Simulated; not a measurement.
Planning a run of the program on CsHS (I4/m). The input:

```yaml
crystal:
  lattice:
    - [-4.154961405, 4.154961405, 4.58144418]
    - [4.154961405, -4.154961405, 4.58144418]
    - [4.154961405, 4.154961405, -4.58144418]
  atoms:
    - { symbol: Cs, position: [0.25, 0.75, 0.5] }
    - { symbol: Cs, position: [0.26720894, 0.26720894, 0.0] }
    - { symbol: Cs, position: [0.73279106, 0.73279106, 0.0] }
    - { symbol: Cs, position: [0.75, 0.25, 0.5] }
    - { symbol: H, position: [0.08607895, 0.24183836, 0.3279173] }
    - { symbol: H, position: [0.24183836, 0.91392105, 0.15575941] }
    - { symbol: H, position: [0.75816164, 0.08607895, 0.84424059] }
    - { symbol: H, position: [0.91392105, 0.75816164, 0.6720827] }
    - { symbol: S, position: [0.24180129, 0.7513229, 0.99312419] }
    - { symbol: S, position: [0.2486771, 0.24180129, 0.49047839] }
    - { symbol: S, position: [0.7513229, 0.75819871, 0.50952161] }
    - { symbol: S, position: [0.75819871, 0.2486771, 0.00687581] }
kpoints:
  mp_grid: { grid: [2, 2, 2] }
hamiltonian:
  xc: { exchange: pbe, correlation: pbe, exx: { coeff: 0.5 } }
  pseudopotentials: { kind: paw, paw: { folder: soft_1 } }
scf:
  occupations: { method: fixed }
gw:
  n_empty_bands: 1064
  ecut_chi: 130.0
  qp_bands: [v4, c4]
  qp_kpoints: band_edges
  screening: { model: contour_deformation }
```

```sh
dft run input.yaml --threads 2 --pin off --max-ram 92160MiB --backend cuda --events-out ev --progress --plain --runs-dir out --devices 1 --max-vram 13GiB
```

Question: How long will it take on 1 × NVIDIA H100 80GB HBM3 (shared by 6 runs) with 2 threads of AMD EPYC 7R13 (Zen 3), shared host, and how much memory?

It took 92 s; on shared hardware allow 46 s to 3.1 min. Peak host memory was 2.4 GiB. The sizes that set the cost: 6211 plane waves a state, 4 irreducible k points, 1096 bands summed, 1041 plane waves in the screening and 17 SCF cycles.

The screening grows as filled bands × empty bands × pairs of k points, times the square of the screening basis for the matrix.

[Paths, hosts, dates, memory and timing lines, banners, echoed tables and standing remarks are left out of the program output.]

[Logs are printed without paths, hosts, clocks, repeated set-up lines and the standing remarks that a program may print on its own settings, such as how far it seeks lower states.]

[Runs of the session that timed out or met a known fault of the program may be left out.]

[Cells called generated may have been cut or substituted from an entry of the Crystallography Open Database or the Materials Project.]

[Hosts, paths, dates, database ids (printed as entryN), source tags and the programs' standing remarks are cut or masked in the printed files.]
